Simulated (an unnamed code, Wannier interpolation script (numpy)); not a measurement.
**LaS: Hall response under strain**

Aim: follow the Hall conductivities of LaS as the cell is strained.

Main program and level: unnamed code; PBE, plane waves, spinors with spin–orbit coupling; Wannier interpolation.

## Step 1: Set-up

The structure is cubic, space group Fm-3m (No. 225). Conventional cell: a = 5.854 Å, b = 5.854 Å, c = 5.854 Å, α = 90.00°, β = 90.00°, γ = 90.00°. Nearest to La lie 6 S at 2.93 Å. Nearest to S lie 6 La at 2.93 Å. Farther neighbours and most contacts between anions are not listed.

The cell is taken from the Crystallography Open Database. 

## Step 2: The state with spin–orbit coupling, the unnamed code

A spin Hall current needs spin–orbit coupling here, so the states are spinors from the start. The run fixes the density and the energy scale for the windows of the Wannier step. A path through the zone is solved too, as a test for the model.

input.yaml reads:

```yaml
crystal:
  lattice:
    - [0.0, 2.927, 2.927]
    - [2.927, 0.0, 2.927]
    - [2.927, 2.927, 0.0]
  atoms:
    - { symbol: La, position: [0.0, 0.0, 0.0] }
    - { symbol: S, position: [0.5, 0.5, 0.5] }
kpoints:
  mp_grid: { grid: [6, 6, 6] }
  band_path:
    path:
      - [0.0, 0.0, 0.0]
      - [0.5, 0.0, 0.5]
      - [0.625, 0.25, 0.625]
      - [0.375, 0.375, 0.75]
      - [0.0, 0.0, 0.0]
      - [0.5, 0.5, 0.5]
    npoints: 15
scf:
  occupations: { method: fermi_dirac, width: 0.05 }
  n_extra_bands: 27
  max_iter: 120
hamiltonian:
  xc: pbe
magnetization:
  noncollinear: true
  spin_orbit: true
output:
  write_bands: true
  eigenvalues: true
checkpoint:
  write: ck
```

The run is started by

```bash
$ dft run input.yaml --threads 4 --pin off --max-ram 9216MiB --backend cpu --events-out ev --progress --plain --runs-dir out
```

Numbers of over 12 decimals in the logs are rounded to 6 here.

The log of the run:

```text
scf.n_extra_bands = 27 over 17 filled bands (N_el = 17.0): the run solves 44 bands
Engine: dft, x86_64-unknown-linux-gnu
Pseudopotentials: kind: paw_fr
Pseudopotential: La, paw_fr, valence charge 11, recommended cutoff 420 eV (normal), La.paw#standard-fr
Pseudopotential: S, paw_fr, valence charge 6, recommended cutoff 420 eV (normal), S.paw#standard-fr
Functional definition: PBE
[...]
k-point 0: bands = [... 13 lower, 8.5264, 8.5264, 8.5264, 11.9183, 11.9183, 11.9183, 11.9183, 12.0082, ... 23 higher]
  k-point 1: bands = [... 13 lower, 7.9579, 8.0209, 8.0209, 11.8834, 11.8834, 12.2963, 12.2963, 12.3441, ... 23 higher]
  k-point 2: bands = [... 13 lower, 7.2616, 7.2981, 7.2981, 12.3107, 12.3107, 12.9804, 12.9804, 13.0160, ... 23 higher]
  k-point 15: bands = [... 13 lower, 7.9265, 8.1522, 8.1522, 11.1707, 11.1707, 12.9955, 12.9955, 13.3666, ... 23 higher]
[key lines of the parts left out:]
SCF converged after 7 iterations
Magnetization: |M| = 0.0000 μB,  M = (+0.0000, +0.0000, +0.0000) μB
Free energy (F): -7161.846106 eV
Fermi energy:    11.865260 eV
```

Run time: 4.2 s. Hardware: 4 threads of Intel Xeon Platinum 8488C (Sapphire Rapids), shared host; peak memory 0.59 GiB; 15 s of CPU time.

Read from the output:

```
Fermi energy : 11.87 eV
```

The run, held to time reversal, converged; its Fermi energy lies at 11.87 eV on this program's zero.

## Step 3: The Wannier set

Hall sums need up to millions of k-points, far too many to solve directly. Wannier functions carry the Hamiltonian from a coarse mesh to any point. States in the frozen window are kept exactly on the mesh, and the wide outer window gives the s and p orbitals states to project on.

Trial orbitals: La 6s, La 5d, La 4f, S 3s and S 3p (34 spinor functions). The windows are counted from the Fermi energy of the run before: outer to 12.7 eV above it, frozen to 2.1 eV.

input.yaml, the sections that differ from step 2:

```yaml
kpoints:
  mp_grid: { grid: [6, 6, 6] }
checkpoint:
  read: ck
output:
  wannier:
    kmesh: [4, 4, 4]
    projections:
      - { species: La, l: s, shell: 6 }
      - { species: La, l: d, shell: 5 }
      - { species: La, l: f, shell: 4 }
      - { species: S, l: s, shell: 3 }
      - { species: S, l: p, shell: 3 }
    seedname: w
    disentanglement:
      window: [-2.32, 24.59]
      frozen_window: [-2.32, 13.95]
      conv_tol: 1.0e-07
      mix: 1.0
    minimise: true
    conv_tol: 1.0e-05
    max_iter: 1500
    write_tb: true
# crystal, scf, hamiltonian, magnetization: as in step 2
```

The log of the run:

```text
La: projections on atomic orbitals take those of the free atom [Kr 4d10] 4f0 5s2 5p6 5d1 6s2, of charge +0.00 (hamiltonian.pseudopotentials.projection_atoms); the dataset's partial waves leave at most 8.5e-6 of an orbital's norm unspanned inside its sphere
[...]
Crystal: 2 atoms, lattice volume = 50.153 Å³
Basis set: ecut = 420 eV, 941 PW (Γ)
[...]
WARN: <dir> 312 periodic images of 294 elements of H(R) lie 4.88e-4 to 1.95e-3 Å beyond their element's nearest image, near the 9.77e-4 Å window within which an element is shared among its images; whether they share it moves the interpolated H(k) by 5.2e-2 eV (Frobenius norm, root mean square over the Brillouin zone); at the model's own mesh points H(k) does not change
[key lines of the parts left out:]
SCF converged after 3 iterations
Magnetization: |M| = 0.0000 μB,  M = (+0.0000, +0.0000, +0.0000) μB
Free energy (F): -7161.846106 eV
Fermi energy:    11.865272 eV
```

Run time: 8.2 s. Hardware: 4 threads; peak memory 0.63 GiB.

Read from the output:

| Quantity | Value |
| --- | --- |
| gauge-invariant spread | 40.79 Å² |
| total spread | 48.51 Å² |
| line searches of the spread | 50 |
| subspace iterations | 22 |
| mean miss of frozen states between mesh points | 0.003045 eV |

## Step 4: Interpolation on dense meshes

The spin Berry curvature peaks sharply where spin–orbit coupling splits states near the Fermi energy, so the sum is repeated on finer meshes, and a temperature smooths the occupation step.

A script picks the subspace from the projections, lowers the spread by a short descent, and takes spin and orbital operators from the orthonormalised projections. Pairs of states closer than 0.02 eV are damped in the spin and orbital sums (the key broadening serves the optics alone). Meshes are rounded to multiples of the Wannier mesh, and the results are averaged over the point group, which imposes its zeros and equalities. The tops of the windows are set anew from the energies on the Wannier mesh. 

berry.in reads:

```
seed = w
model = projections
fermi_energy = 11.86526
temperature = 300
threads = 4
electrons = 9
meshes = 28 28 28  60 60 60  92 92 92
reduce_mesh = true
outer_window = -2.32 23.62
frozen_window = -2.32 14.20
subspace_iterations = 15
spread_steps = 150
start = atomic
broadening = 0.05
bands_file = bands.tsv
path = 0 0 0  0.5 0 0.5  0.625 0.25 0.625  0.375 0.375 0.75  0 0 0  0.5 0.5 0.5
check_window = 1.5
```

The run is started by

```bash
$ python berry.py berry.in
```

The log of the run:

```text
Wannier interpolation of Berry-phase quantities

 bands 54, functions 34, k-points 64 (4 4 4), neighbours 8
 states in the outer window: 36 to 44; frozen: 22 to 32
 subspace: Omega_I = 45.5777 A^2 after 12 iterations; least singular value of the projections 2.87e-01; spread descent 21 steps; share on the trial orbitals 0.9916
 total spread 57.5568 A^2
   n      centre (A)                     spread (A^2)
   1    0.0000    0.0000    0.0000     4.6195
   2    0.0000    0.0000    0.0000     4.6195
   3    0.0000    0.0000    0.0000     2.3384
   4    0.0000    0.0000    0.0000     2.3384
   5    0.0000    0.0000    0.0000     2.6215
   6    0.0000    0.0000    0.0000     2.6215
[...]
sums are averaged over 96 operations of the point group (48 with time reversal)
 Fermi level of the model for 9 electrons at 300 K: 11.7091 eV (-156 meV from the typed one)

 bands on the path within 1.5 eV of the Fermi level: miss against the run's own, r.m.s. 70.3 meV, largest 220 meV (762 levels)
 model ready after 10 s

 anomalous Hall conductivity at the Fermi level (S/cm)
   mesh            T = 0: yz          zx          xy    |  T: yz          zx          xy       seconds   points summed
   28   28   28          0.0         0.0         0.0  |         0.0         0.0         0.0      19.7     21952
   60   60   60          0.0         0.0         0.0  |         0.0         0.0         0.0       6.5      7680
   92   92   92          0.0         0.0         0.0  |         0.0         0.0         0.0      15.5     23296
 mesh 28 28 28: spin Hall z:xy x:yz y:zx     -22.9     -22.9     -22.9; orbital     524.0     524.0     524.0; Nernst   0.000   0.000   0.000
 mesh 60 60 60: spin Hall z:xy x:yz y:zx     -22.9     -22.9     -22.9; orbital     524.3     524.3     524.3; Nernst   0.000   0.000   0.000
 mesh 92 92 92: spin Hall z:xy x:yz y:zx     -22.9     -22.9     -22.9; orbital     524.0     524.0     524.0; Nernst   0.000   0.000   0.000
 largest part removed by the averaging on the shifted mesh 28 28 28 (noise of model and mesh): ahc 0, shc 0, ohc 1

 at the Fermi level, T = 300 K: states below 9.000, density of states 1.128 /eV a cell
[...]
plasma energies xx yy zz (eV):    6.067    6.067    6.067
[...]
spin Hall conductivity ((hbar/e) S/cm); rows current, columns field
   x         0.0        0.0        0.0
             0.0        0.0      -22.9
             0.0       22.9        0.0
   y         0.0        0.0       22.9
             0.0        0.0        0.0
           -22.9        0.0        0.0
   z         0.0      -22.9        0.0
            22.9        0.0        0.0
             0.0        0.0        0.0
 orbital (atom-centred) Hall conductivity ((hbar/e) S/cm); rows current, columns field
   x         0.0        0.0        0.0
             0.0        0.0      524.0
             0.0     -524.0        0.0
   y         0.0        0.0     -524.0
             0.0        0.0        0.0
           524.0        0.0        0.0
   z         0.0      524.0        0.0
          -524.0        0.0        0.0
             0.0        0.0        0.0
[...]
done after 51 s
```

The job ended after 52 s (4 threads; peak memory 0.34 GiB).

The model misses the run's bands near the Fermi energy by more than 50 meV r.m.s. or 400 meV, so its sums are not taken as properties.

This step gave:

| Property | Result |
| --- | --- |
| least singular value of the projections | 0.2874 |
| miss along the path near the Fermi energy, r.m.s. | 0.07028 eV |
| miss along the path near the Fermi energy, largest | 0.2200 eV |

## Step 5: SCF on spinors, the unnamed code

The cell is changed (axial strain -0.040, counted from the unstrained cell), and the chain is run anew.

The cell differs from the one that the last finished run ended in (a 4.139 → 4.101 Å, b 4.139 → 4.101 Å, c 4.139 → 4.225 Å, α 60.0 → 59.0°, β 60.0 → 59.0°, γ 60.0 → 62.0°).

input.yaml, the sections that differ from step 3:

```yaml
crystal:
  lattice:
    - [0.0, 2.98735687, 2.80992]
    - [2.98735687, 0.0, 2.80992]
    - [2.98735687, 2.98735687, 0.0]
  atoms:
    - { symbol: La, position: [0.0, 0.0, 0.0] }
    - { symbol: S, position: [0.5, 0.5, 0.5] }
kpoints:
  mp_grid: { grid: [6, 6, 6] }
  band_path:
    path:
      - [0.0, 0.0, 0.0]
      - [0.0, 0.5, 0.5]
      - [0.25, 0.75, 0.5]
      - [0.0, 0.5, 0.0]
      - [0.0, 0.0, 0.0]
      - [0.5, 0.5, 0.0]
    npoints: 15
output:
  write_bands: true
  eigenvalues: true
checkpoint:
  write: ck
# scf, hamiltonian, magnetization: as in step 3
```

The run is started by

```bash
$ dft run input.yaml --threads 4 --pin off --max-ram 9216MiB --backend cpu --events-out ev --progress --plain --runs-dir out
```

The log of the run:

```text
[...]
Crystal: 2 atoms, lattice volume = 50.153 Å³
Basis set: ecut = 420 eV, 949 PW (Γ)
Bands: 44, of which v1, the nominal top of the filled ones, is band 17 counted from 1 (16 counted from 0)
Symmetry: 16 space group operations + 16 with time reversal
[...]
k-points: 30 of 216
Projection manifold: j_resolved (fully-relativistic pseudo-atomic orbitals)
[...]
k-point 0: bands = [... 13 lower, 8.4288, 8.6925, 8.6925, 11.7471, 11.7471, 11.8022, 11.8022, 12.3287, ... 23 higher]
  k-point 1: bands = [... 13 lower, 7.9229, 8.0753, 8.0753, 11.8576, 11.8576, 12.1963, 12.1963, 12.4938, ... 23 higher]
  k-point 2: bands = [... 13 lower, 7.2464, 7.2826, 7.2826, 12.3239, 12.3239, 12.9666, 12.9666, 13.0534, ... 23 higher]
  k-point 29: bands = [... 13 lower, 8.4424, 8.5012, 8.5012, 9.8761, 9.8761, 13.3221, 13.3221, 13.3603, ... 23 higher]
[key lines of the parts left out:]
SCF converged after 7 iterations
Magnetization: |M| = 0.0000 μB,  M = (+0.0000, +0.0000, +0.0000) μB
Free energy (F): -7161.769572 eV
Fermi energy:    11.836047 eV
```

The job ended after 5 s (4 threads; peak memory 0.61 GiB).

Read from the output:

```yaml
fermi_energy: 11.84 eV
```

The run, held to time reversal, converged; its Fermi energy lies at 11.84 eV on this program's zero.

## Step 6: The Wannier set

The Wannier step is made anew for this run.

Trial orbitals: La 6s, La 5d, La 4f, S 3s and S 3p (34 spinor functions). The windows are counted from the Fermi energy of the run before: outer to 13.6 eV above it, frozen to 2.2 eV.

input.yaml, the sections that differ from step 5:

```yaml
kpoints:
  mp_grid: { grid: [6, 6, 6] }
checkpoint:
  read: ck
output:
  wannier:
    kmesh: [4, 4, 4]
    projections:
      - { species: La, l: s, shell: 6 }
      - { species: La, l: d, shell: 5 }
      - { species: La, l: f, shell: 4 }
      - { species: S, l: s, shell: 3 }
      - { species: S, l: p, shell: 3 }
    seedname: w
    disentanglement: { window: [-2.33, 25.47], frozen_window: [-2.33, 14.04] }
# crystal, scf, hamiltonian, magnetization: as in step 5
```

The log of the run:

```text
[...]
Crystal: 2 atoms, lattice volume = 50.153 Å³
Basis set: ecut = 420 eV, 949 PW (Γ)
Bands: 44, of which v1, the nominal top of the filled ones, is band 17 counted from 1 (16 counted from 0)
Symmetry: 16 space group operations + 16 with time reversal
[...]
k-points: 30 of 216
Projection manifold: j_resolved (fully-relativistic pseudo-atomic orbitals)
[...]
k-point 0: bands = [... 13 lower, 8.4288, 8.6925, 8.6925, 11.7470, 11.7470, 11.8021, 11.8021, 12.3287, ... 23 higher]
  k-point 1: bands = [... 13 lower, 7.9229, 8.0753, 8.0753, 11.8576, 11.8576, 12.1962, 12.1962, 12.4938, ... 23 higher]
  k-point 2: bands = [... 13 lower, 7.2464, 7.2826, 7.2826, 12.3239, 12.3239, 12.9666, 12.9666, 13.0533, ... 23 higher]
  k-point 29: bands = [... 13 lower, 8.4424, 8.5012, 8.5012, 9.8761, 9.8761, 13.3221, 13.3221, 13.3603, ... 23 higher]
[key lines of the parts left out:]
SCF converged after 3 iterations
Magnetization: |M| = 0.0000 μB,  M = (+0.0000, +0.0000, +0.0000) μB
Free energy (F): -7161.769572 eV
Fermi energy:    11.836028 eV
```

Wall time 6.6 s (4 threads); peak memory 0.65 GiB; 21 s of CPU time.

The run wrote the overlaps, projections and energies for the next step.

## Step 7: Sums over the zone

The script again builds its own model from the overlaps and sums it.

berry.in reads:

```
seed = w
model = projections
fermi_energy = 11.83605
temperature = 300
threads = 4
electrons = 9
meshes = 20 20 20  40 40 40  64 64 64
reduce_mesh = true
outer_window = -2.33 25.19
frozen_window = -2.33 14.29
subspace_iterations = 15
spread_steps = 150
start = atomic
broadening = 0.05
bands_file = bands.tsv
path = 0 0 0  0 0.5 0.5  0.25 0.75 0.5  -0 0.5 -0  0 0 0  0.5 0.5 0
check_window = 1.5
```

The run is started by

```bash
$ python berry.py berry.in
```

The log of the run:

```text
Wannier interpolation of Berry-phase quantities

 bands 56, functions 34, k-points 64 (4 4 4), neighbours 12
 states in the outer window: 38 to 46; frozen: 22 to 32
 subspace: Omega_I = 44.6923 A^2 after 15 iterations; least singular value of the projections 2.79e-01; spread descent 21 steps; share on the trial orbitals 0.9907
 total spread 56.3665 A^2
   n      centre (A)                     spread (A^2)
   1    0.0000    0.0000    0.0000     4.4504
   2    0.0000    0.0000    0.0000     4.4504
   3    0.0000    0.0000    0.0000     2.2193
   4    0.0000    0.0000    0.0000     2.2193
   5    0.0000    0.0000    0.0000     2.5799
   6    0.0000    0.0000    0.0000     2.5799
[...]
sums are averaged over 32 operations of the point group (16 with time reversal)
 Fermi level of the model for 9 electrons at 300 K: 11.7123 eV (-124 meV from the typed one)

 bands on the path within 1.5 eV of the Fermi level: miss against the run's own, r.m.s. 79.2 meV, largest 348 meV (762 levels)
 model ready after 8 s

 anomalous Hall conductivity at the Fermi level (S/cm)
   mesh            T = 0: yz          zx          xy    |  T: yz          zx          xy       seconds   points summed
   20   20   20          0.0         0.0         0.0  |         0.0         0.0         0.0       5.3      8000
   40   40   40          0.0         0.0         0.0  |         0.0         0.0         0.0       4.7      6528
   64   64   64          0.0         0.0         0.0  |         0.0         0.0         0.0      15.1     22336
 mesh 20 20 20: spin Hall z:xy x:yz y:zx     -83.2     -16.8     -14.7; orbital     702.9     573.2     371.5; Nernst   0.000   0.000   0.000
 mesh 40 40 40: spin Hall z:xy x:yz y:zx     -84.4     -16.7     -14.5; orbital     704.2     573.2     370.7; Nernst   0.000   0.000   0.000
 mesh 64 64 64: spin Hall z:xy x:yz y:zx     -84.3     -16.6     -14.5; orbital     703.9     572.6     370.6; Nernst   0.000   0.000   0.000
 largest part removed by the averaging on the shifted mesh 20 20 20 (noise of model and mesh): ahc 0, shc 0, ohc 6

 at the Fermi level, T = 300 K: states below 9.000, density of states 1.121 /eV a cell
[...]
plasma energies xx yy zz (eV):    5.952    5.952    6.398
[...]
spin Hall conductivity ((hbar/e) S/cm); rows current, columns field
   x         0.0        0.0        0.0
             0.0        0.0      -16.6
             0.0       14.5        0.0
   y         0.0        0.0       16.6
             0.0        0.0        0.0
           -14.5        0.0        0.0
   z         0.0      -84.3        0.0
            84.3        0.0        0.0
             0.0        0.0        0.0
 orbital (atom-centred) Hall conductivity ((hbar/e) S/cm); rows current, columns field
   x         0.0        0.0        0.0
             0.0        0.0      572.6
             0.0     -370.6        0.0
   y         0.0        0.0     -572.6
             0.0        0.0        0.0
           370.6        0.0        0.0
   z         0.0      703.9        0.0
          -703.9        0.0        0.0
             0.0        0.0        0.0
[...]
done after 33 s
```

Run time: 33 s. Hardware: 4 threads; peak memory 0.33 GiB; 1.9 min of CPU time.

The model misses the run's bands near the Fermi energy by more than 50 meV r.m.s. or 400 meV, so its sums are not taken as properties.

Numbers from this step:

```
least singular value of the projections            : 0.2795
miss along the path near the Fermi energy, r.m.s.  : 0.07922 eV
miss along the path near the Fermi energy, largest : 0.3484 eV
```

## Step 8: Self-consistent run, the unnamed code

The cell is changed (volume strain -0.030, counted from the unstrained cell), and the chain is run anew.

The cell differs from the one that the last finished run ended in (c 4.225 → 4.098 Å, α 59.0 → 60.0°, β 59.0 → 60.0°, γ 62.0 → 60.0°; other edges change by under 0.2 %).

input.yaml, the sections that differ from step 6:

```yaml
crystal:
  lattice:
    - [0.0, 2.89743232, 2.89743232]
    - [2.89743232, 0.0, 2.89743232]
    - [2.89743232, 2.89743232, 0.0]
  atoms:
    - { symbol: La, position: [0.0, 0.0, 0.0] }
    - { symbol: S, position: [0.5, 0.5, 0.5] }
kpoints:
  mp_grid: { grid: [6, 6, 6] }
  band_path:
    path:
      - [0.0, 0.0, 0.0]
      - [0.5, 0.0, 0.5]
      - [0.625, 0.25, 0.625]
      - [0.375, 0.375, 0.75]
      - [0.0, 0.0, 0.0]
      - [0.5, 0.5, 0.5]
    npoints: 15
output:
  write_bands: true
  eigenvalues: true
checkpoint:
  write: ck
# scf, hamiltonian, magnetization: as in step 6
```

The run is started by

```bash
$ dft run input.yaml --threads 4 --pin off --max-ram 9216MiB --backend cpu --events-out ev --progress --plain --runs-dir out
```

The log of the run:

```text
[...]
Crystal: 2 atoms, lattice volume = 48.649 Å³
Basis set: ecut = 420 eV, 941 PW (Γ)
Bands: 44, of which v1, the nominal top of the filled ones, is band 17 counted from 1 (16 counted from 0)
Symmetry: 48 space group operations + 48 with time reversal
[...]
k-points: 16 of 216
Projection manifold: j_resolved (fully-relativistic pseudo-atomic orbitals)
[...]
k-point 0: bands = [... 13 lower, 8.9152, 8.9152, 8.9152, 12.2965, 12.2965, 12.2965, 12.2965, 12.3859, ... 23 higher]
  k-point 1: bands = [... 13 lower, 8.3174, 8.3814, 8.3814, 12.2680, 12.2680, 12.6924, 12.6924, 12.7394, ... 23 higher]
  k-point 2: bands = [... 13 lower, 7.5886, 7.6252, 7.6252, 12.7271, 12.7271, 13.4345, 13.4345, 13.4692, ... 23 higher]
  k-point 15: bands = [... 13 lower, 8.3522, 8.5866, 8.5866, 11.5350, 11.5350, 13.4576, 13.4576, 13.8759, ... 23 higher]
[key lines of the parts left out:]
SCF converged after 7 iterations
Magnetization: |M| = 0.0000 μB,  M = (+0.0000, +0.0000, +0.0000) μB
Free energy (F): -7161.823044 eV
Fermi energy:    12.252724 eV
```

It took 4 s on 4 threads; peak memory 0.57 GiB; 14 s of CPU time.

This step gave:

| Property | Result |
| --- | --- |
| Fermi energy | 12.25 eV |

The run, held to time reversal, converged; its Fermi energy lies at 12.25 eV on this program's zero.

(Part 1 of 2 ends here.)

[Logs and program files are shortened in this print: banners, set-up blocks, solver, clock and traceback lines can be left out without a mark of their own.]

[Logs are printed without paths, hosts, clocks, repeated set-up lines and the standing remarks that a program may print on its own settings, such as how far it seeks lower states.]

[Hosts, paths, dates, database ids (printed as entryN), source tags and the programs' standing remarks are cut or masked in the printed files.]

[Where a cell is said to come from a database of computed structures, the database is the Materials Project.]

[Lattice constants of own cells that a recipe calls measured were typed without a cited source.]
